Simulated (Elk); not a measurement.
# Magnetic state of BaMn2As2 from several starts

Wanted: the moments of BaMn2As2 and the energy of each order that was tried.

Main program and level: Elk 11.2.3 (patched build); PBE; all-electron APW+lo, Dirac cores, scalar-relativistic bands.

The experiments to compare with:

“Pressure Induced Metallization of BaMn2As2” (2011, arxiv:1110.4969) quotes from earlier work for BaMn2As2, tetragonal ThCr2Si2-type (bulk crystal): moment (local ordered moment per Mn) about 3.88 μB [literature value quoted in the introduction, from another sample].

## Step 1: The starting structure

It takes space group I4/mmm (No. 139, tetragonal). Conventional cell: a = 4.264 Å, b = 4.264 Å, c = 13.381 Å, α = 90.00°, β = 90.00°, γ = 90.00°. Ba has 8 As at 3.54 Å nearest. Nearest to Mn lie 4 As at 2.61 Å. Nearest to As lie 4 Mn at 2.61 Å and 4 Ba at 3.54 Å. Farther neighbours are not listed.

Structure file:

```cif
data_structure
_symmetry_space_group_name_H-M 'I4/mmm'
_symmetry_Int_Tables_number 139
_cell_length_a 4.2637
_cell_length_b 4.2637
_cell_length_c 13.3810
_cell_angle_alpha 90.000
_cell_angle_beta 90.000
_cell_angle_gamma 90.000
_cell_volume 243.25
loop_
_atom_site_label
_atom_site_type_symbol
_atom_site_symmetry_multiplicity
_atom_site_Wyckoff_symbol
_atom_site_fract_x
_atom_site_fract_y
_atom_site_fract_z
_atom_site_occupancy
Ba1 Ba 2 a 0.00000 0.00000 0.00000 1
Mn1 Mn 4 d 0.00000 0.50000 0.25000 1
As1 As 4 e 0.50000 0.50000 0.13808 1
```

The cell comes from a database of computed structures and need not be the stable phase.

## Step 2: Run 1 (ferro ++)

The parallel start comes first: it fits the smallest cell, keeps the most symmetry and shows whether parallel moments form.

The last three numbers of an atom's line are a seed field in its sphere. It points against the wanted moment and shrinks by the factor reducebf each loop.

elk.in

```
tasks
  0

xctype
  20

rgkmax
  7.0

nempty
  8

swidth
  0.001837

reducebf
  0.5

epsengy
  1e-05

maxscl
  100

lmaxi
  3

spinpol
  .true.

sppath
  './'

avec
  -4.02859327759 4.02859327759 12.64318528189
  4.02859327759 -4.02859327759 12.64318528189
  4.02859327759 4.02859327759 -12.64318528189

atoms
  3
  'Ba.in'
  1
  0.0000000000 0.0000000000 0.0000000000   0.000000 0.000000 0.000000
  'Mn.in'
  2
  0.7500000000 0.2500000000 0.5000000000   0.000000 0.000000 -0.175000
  0.2500000000 0.7500000000 0.5000000000   0.000000 0.000000 -0.175000
  'As.in'
  2
  0.6380767200 0.6380767200 0.0000000000   0.000000 0.000000 0.000000
  0.3619232800 0.3619232800 0.0000000000   0.000000 0.000000 0.000000

ngridk
  12 12 12
```

On the command line:

```bash
$ OMP_NUM_THREADS=4 elk
```

The next run changes these lines of the input before it:

```diff
@@ -46,3 +46,3 @@
   0.7500000000 0.2500000000 0.5000000000   0.000000 0.000000 -0.175000
-  0.2500000000 0.7500000000 0.5000000000   0.000000 0.000000 -0.175000
+  0.2500000000 0.7500000000 0.5000000000   0.000000 0.000000 0.175000
   'As.in'
```

The next run changes these lines of the input before it:

```diff
@@ -15,5 +15,2 @@
 
-reducebf
-  0.5
-
 epsengy
@@ -26,5 +23,2 @@
   3
-
-spinpol
-  .true.
 
@@ -45,4 +39,4 @@
   2
-  0.7500000000 0.2500000000 0.5000000000   0.000000 0.000000 -0.175000
-  0.2500000000 0.7500000000 0.5000000000   0.000000 0.000000 0.175000
+  0.7500000000 0.2500000000 0.5000000000   0.000000 0.000000 0.000000
+  0.2500000000 0.7500000000 0.5000000000   0.000000 0.000000 0.000000
   'As.in'
```

Q: Predict the largest site moment and next state.

Opposed moments of equal size cancel, so the cell has no net moment. Symmetry leaves 3 kinds of site among the 5 atoms, and equivalent atoms carry values of equal size. The lowest state found is antiferromagnetic, reached from the start antiferro +-, with moments up to 3.75 μB.

```
lowest state found                 : antiferromagnetic (started as antiferro +-)
largest site moment                : 3.75 μB
next state                         : ferromagnetic, 392 meV a seeded atom higher
energy gained by spin polarisation : 1202 meV a seeded atom
```

The next state costs 392 meV a seeded atom. This is the lowest of 3 finished starts, no proof of the ground state. Computed site moments are spin alone, inside the muffin-tin sphere; measured ones also hold the orbital part and what lies outside the sphere, and fluctuations can lower them.

Comparison with the measured values:

| quantity | measured | PBE |
| --- | --- | --- |
| moment (Mn) (μB) | 3.88 | 3.75 (-3.4 %) |

Measured values from arxiv:1110.4969 (2011).

Verdict: The moment is off by -3.4 %. No cell relaxation is part of this session.

Wall times in the study that this comes from, which may hold more runs than are used here (Elk, BaMn2As2, 5 atoms, k-mesh 12×12×12), all on 4 threads of Arm Neoverse V2, shared host:

| level | runs | wall time |
| --- | --- | --- |
| PBE, LAPW, spin-polarised | 3 | 7.7 to 24 min each |
| PBE, LAPW | 1 | 2.2 min |

[Logs and program files are shortened in this print: banners, set-up blocks, solver, clock and traceback lines can be left out without a mark of their own.]

[Logs are printed without paths, hosts, clocks, repeated set-up lines and the standing remarks that a program may print on its own settings, such as how far it seeks lower states.]

[Hosts, paths, dates, database ids (printed as entryN), source tags and the programs' standing remarks are cut or masked in the printed files.]

[Where a cell is said to come from a database of computed structures, the database is the Materials Project.]
